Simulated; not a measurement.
**K2PtBr4 (P4/mmm): V_Br, q = −1**

Aim: the structure, spin and electronic states of V_Br in K2PtBr4 (P4/mmm) with charge −1. The model is a cell of 84 host atoms with 1 Br taken out.

Method: plane-wave PAW DFT, PBEsol, PBE0 and PBE0 form with 0.335 exact exchange; relaxation and single points of a defect supercell at fixed charge in a uniform background.

Most raw output is cut from this account.

In doubt: the hybrid run may have settled on a false gap or state (steps 4, 5), so the values of those runs are not to be relied on.

### Step 1. The starting structure

The cell holds 83 atoms: 24 K, 12 Pt and 47 Br. Cell: a = 14.952 Å, b = 14.952 Å, c = 13.247 Å, α = 90.0°, β = 90.0°, γ = 90.0°. It derives from K2PtBr4 (space group P4/mmm). Nearest the centre at fractional (0.384, 0.384, 0.333): Pt72 at 2.44 Å, K22 at 3.45 Å, K42 at 3.45 Å, K49 at 3.45 Å, K29 at 3.45 Å, Br33 at 3.46 Å, Br55 at 3.46 Å, Br13 at 4.02 Å. The cell carries charge −1.

As a file:

Known beforehand: the electronic dielectric constant, (3.21, 3.21, 2.57), and the static one, (7.22, 7.22, 5.46), computed on the host (DFPT, PBEsol).

The cell's shortest repeat is 13.2 Å.

### Step 2. Relaxing the atoms, PBEsol

Each atom starts 0.05 Å or so off its site in a random direction: a symmetric start keeps its symmetry, and would miss off-centre moves and Jahn–Teller distortions. Forces are taken at the zone centre alone. The cell holds 1 electron more than the neutral one, with a uniform background that keeps it neutral on the whole.

File qm1.relax/input.yaml:

```yaml
crystal:
  lattice:
    - [7.4761748, 0.0, 0.0]
    - [0.0, 7.4761748, 0.0]
    - [0.0, 0.0, 4.41578514]
  atoms:
    - { symbol: K, position: [0.0, 0.5, 0.5] }
    - { symbol: K, position: [0.5, 0.0, 0.5] }
    - { symbol: Pt, position: [0.0, 0.0, 0.0] }
    - { symbol: Br, position: [0.768772, 0.768772, 0.0] }
    - { symbol: Br, position: [0.231228, 0.231228, 0.0] }
    - { symbol: Br, position: [0.768772, 0.231228, 0.0] }
    - { symbol: Br, position: [0.231228, 0.768772, 0.0] }
  supercell: [2, 2, 3]
  defects: [{ vacancy: 10 }]
total_charge: -1
basis:
  ecutwfc: 420
  xc_grid: 2
hamiltonian:
  xc: pbesol
kpoints:
  mp_grid: { grid: [1, 1, 1] }
scf:
  occupations: { method: fixed }
  max_iter: 100
output:
  forces: true
  charged_corrections:
    epsilon: [3.21, 3.21, 2.57]
    static_epsilon: [7.22, 7.22, 5.46]
    defect_position: [0.382865, 0.382865, 0.333333]
relax:
  f_tol: 0.02
  max_steps: 60
  random_displacement: { amplitude: 0.05, seed: 1558 }
checkpoint:
  write: "../qm1.relax.run"
  compress: false
  write_wavefunctions: true
  write_every: 100000
```

Started as:

```sh
dft run input.yaml --threads 32 --pin off --max-ram 131891MiB --backend cuda --events-out ev --progress --plain --runs-dir out
```

Elapsed: 7.9 s, on 1 × NVIDIA GB200 with 32 threads of Arm Neoverse V2, shared host; peak memory 2 GiB; 30 s of CPU time.

Step by step:

| step | energy less that of the first step (eV) | largest force component (eV/Å) |
| --- | --- | --- |
| 1 | 0.0000 | 1.0285 |
| 2 | -0.6190 | 0.2912 |
| 3 | -0.6996 | 0.1409 |
| 4 | -0.7173 | 0.1361 |
| 5 | -0.7491 | 0.0688 |
| 6 | -0.7548 | 0.0509 |
| 7 | -0.7573 | 0.0343 |
| 8 | -0.7583 | 0.0183 |
| 9 | -0.7583 | 0.0184 |

The atoms that moved most (Å, from the sites as typed, ahead of the random displacement, the mean shift of all atoms taken out):

| atom | dx | dy | dz | length |
| --- | --- | --- | --- | --- |
| Br74 | 0.256 | 0.259 | -0.001 | 0.365 |
| K64 | -0.204 | 0.033 | 0.104 | 0.231 |
| K71 | -0.203 | 0.034 | -0.102 | 0.230 |
| K70 | 0.033 | -0.202 | -0.100 | 0.228 |
| K63 | 0.033 | -0.197 | 0.099 | 0.223 |
| Br12 | 0.024 | 0.150 | 0.000 | 0.152 |
| Br13 | 0.137 | 0.019 | -0.004 | 0.138 |
| Br55 | -0.111 | -0.062 | 0.003 | 0.127 |

The largest force component ends at 0.0184 eV/Å, within the tolerance of 0.02 eV/Å. The energy fell by 0.76 eV, counted from the randomly displaced start.

The atoms nearest to the centre after the run:

| atom | distance (Å) |
| --- | --- |
| Pt72 | 2.505 |
| Br55 | 3.346 |
| Br33 | 3.352 |
| K29 | 3.514 |
| K22 | 3.515 |
| K49 | 3.518 |
| K42 | 3.519 |
| Br12 | 3.867 |
| Br13 | 3.883 |

### Step 3. Levels and charges at this geometry

The energy is taken again at one point at (¼, ¼, ¼), on the same structure. This run also reports how far each state near the gap is spread.

The sampling is now one point at (¼, ¼, ¼).

File qm1.semi/input.yaml:

```yaml
crystal:
  checkpoint: "../qm1.relax.run"
  host: checkpoint
total_charge: -1
basis:
  ecutwfc: 420
  xc_grid: 2
hamiltonian:
  xc: pbesol
kpoints:
  mp_grid: { grid: [1, 1, 1], shift: [0.25, 0.25, 0.25] }
scf:
  occupations: { method: fixed }
  max_iter: 100
output:
  forces: true
  charged_corrections:
    epsilon: [3.21, 3.21, 2.57]
    static_epsilon: [7.22, 7.22, 5.46]
    defect_position: [0.382865, 0.382865, 0.333333]
  eigenvalues: true
  eigenstates: { localisation: true }
checkpoint:
  read: "../qm1.relax.run"
  write: "../qm1.semi.run"
  compress: false
  write_wavefunctions: false
  write_every: 100000
```

Run time: 3.2 s. Hardware: 1 × NVIDIA GB200 with 32 threads; peak memory 2.2 GiB.

Under PBEsol at one point at (¼, ¼, ¼) the largest force component on this structure is 0.09 eV/Å.

States next to the filling edge at the first k-point, on the run's own zero (eigenstates.tsv). The participation number counts the atoms that a state is spread over, of 83; bands count from 0.

| spin | band | energy (eV) | occupation | participation | largest share on | share |
| --- | --- | --- | --- | --- | --- | --- |
| both | 375 | 2.711 | 2.00 | 11.1 | Pt30 | 0.19 |
| both | 376 | 3.672 | 2.00 | 1.3 | Pt72 | 0.88 |
| both | 377 | 3.713 | 2.00 | 1.2 | Pt72 | 0.90 |
| both | 378 | 3.720 | 2.00 | 1.9 | Pt72 | 0.71 |
| both | 379 | 3.827 | 2.00 | 1.7 | Pt72 | 0.74 |
| both | 380 | 4.314 | 2.00 | 3.6 | Pt72 | 0.50 |
| both | 381 | 4.385 | 0.00 | 32.5 | Pt72 | 0.06 |
| both | 382 | 4.462 | 0.00 | 32.5 | Pt3 | 0.06 |
| both | 383 | 4.649 | 0.00 | 11.0 | Pt10 | 0.23 |
| both | 384 | 4.783 | 0.00 | 16.1 | Pt16 | 0.11 |
| both | 385 | 4.787 | 0.00 | 16.7 | Pt58 | 0.11 |

Under PBEsol at one point at (¼, ¼, ¼), the highest filled state is spread over 4 of 83 atoms, and the lowest empty one, 0.07 eV above it, is spread over 33 of 83 atoms.

### Step 4. Levels and charges at this geometry, PBE0

Exact exchange opens the gap and lessens the self-interaction that spreads bound carriers; this run is a single point, since a relaxation would cost many times more. This run also reports how far each state near the gap is spread.

The sampling is now the zone centre alone.

qm1.hyb/input.yaml, as its differences from qm1.semi/input.yaml of step 3:

```diff
@@ -8,5 +8,5 @@
 hamiltonian:
-  xc: pbesol
+  xc: pbe0
 kpoints:
-  mp_grid: { grid: [1, 1, 1], shift: [0.25, 0.25, 0.25] }
+  mp_grid: { grid: [1, 1, 1] }
 scf:
@@ -24,3 +24,3 @@
   read: "../qm1.relax.run"
-  write: "../qm1.semi.run"
+  write: "../qm1.hyb.run"
   compress: false
```

Wall time 16 s (1 × NVIDIA GB200 with 32 threads); peak memory 3.1 GiB; 50 s of CPU time.

Under PBE0 at the zone centre alone the largest force component on this structure is 0.49 eV/Å, so it isn't at rest in these settings.

Under PBE0 at the zone centre alone, the highest filled state is spread over 3 of 83 atoms, and the lowest empty one, 0.82 eV above it, is spread over 32 of 83 atoms.

### Step 5. Single point, PBE0 form with 0.335 exact exchange

Exact exchange opens the gap and lessens the self-interaction that spreads bound carriers; this run is a single point, since a relaxation would cost many times more.

qm1.hyb2/input.yaml, as its differences from qm1.hyb/input.yaml of step 4:

```diff
@@ -8,3 +8,3 @@
 hamiltonian:
-  xc: pbe0
+  xc: { preset: pbe0, exx: 0.335 }
 kpoints:
@@ -21,6 +21,5 @@
   eigenvalues: true
-  eigenstates: { localisation: true }
 checkpoint:
   read: "../qm1.relax.run"
-  write: "../qm1.hyb.run"
+  write: "../qm1.hyb2.run"
   compress: false
```

The job ended after 16 s (1 × NVIDIA GB200 with 32 threads; peak memory 3.2 GiB; 41 s of CPU time).

Under PBE0 form with 0.335 exact exchange at the zone centre alone the largest force component on this structure is 0.60 eV/Å, so it isn't at rest in these settings. Filled and empty levels lie 1.20 eV apart, against 0.11 eV under PBEsol at the same k-points.

### Step 6. Outcome

- charge: −1
- total moment: none, the run has no spin polarisation
- energy gained in the first finished relaxation of this state as set up: 0.76 eV, from the randomly displaced start
- largest displacement from the ideal sites (PBEsol): 0.36 Å
- atoms nearest to the centre (PBEsol): Pt 2.51, Br 3.35, Br 3.35, K 3.51, K 3.51, K 3.52, K 3.52 Å
- highest filled state at the first k-point (PBEsol, one point at (¼, ¼, ¼)): spread over 4 of 83 atoms
- lowest empty state at the first k-point (PBEsol, one point at (¼, ¼, ¼)): 0.07 eV above it, spread over 33 of 83 atoms
- highest filled state at the first k-point (PBE0, zone centre alone): spread over 3 of 83 atoms
- lowest empty state at the first k-point (PBE0, zone centre alone): 0.82 eV above it, spread over 32 of 83 atoms

At charge −1 the cell relaxes by 0.76 eV from its start (a figure that depends in part on that start) in its first finished relaxation; after the last one (PBEsol) atoms stand up to 0.36 Å from the ideal sites; at the first k-point (PBEsol, one point at (¼, ¼, ¼)) the highest filled state is spread over 4 of 83 atoms and the lowest empty one lies 0.07 eV above it. The energy fell by 0.758 eV from the randomly displaced start; against the sites as typed, Br74 ends farthest off, by 0.36 Å, once the mean shift is taken out. Under PBE0 at the zone centre alone the largest force component on this structure is 0.49 eV/Å, so it isn't at rest in these settings. What this leaves open (PBEsol results): one k-point off the zone centre stands for the whole zone; PBEsol makes the gap too small and tends to spread out bound carriers; spin–orbit coupling, which can matter with heavy atoms, is left out.

[Logs are printed without paths, hosts, clocks, repeated set-up lines and the standing remarks that a program may print on its own settings, such as how far it seeks lower states.]

[Hosts, paths, dates, database ids (printed as entryN), source tags and the programs' standing remarks are cut or masked in the printed files.]

[A defect's name tells the site on which it was built; relaxed atoms can leave that site.]

[For some hosts the program warned that the k-mesh of the response run may be too coarse for force constants and the static dielectric constant; such warnings are not shown here.]
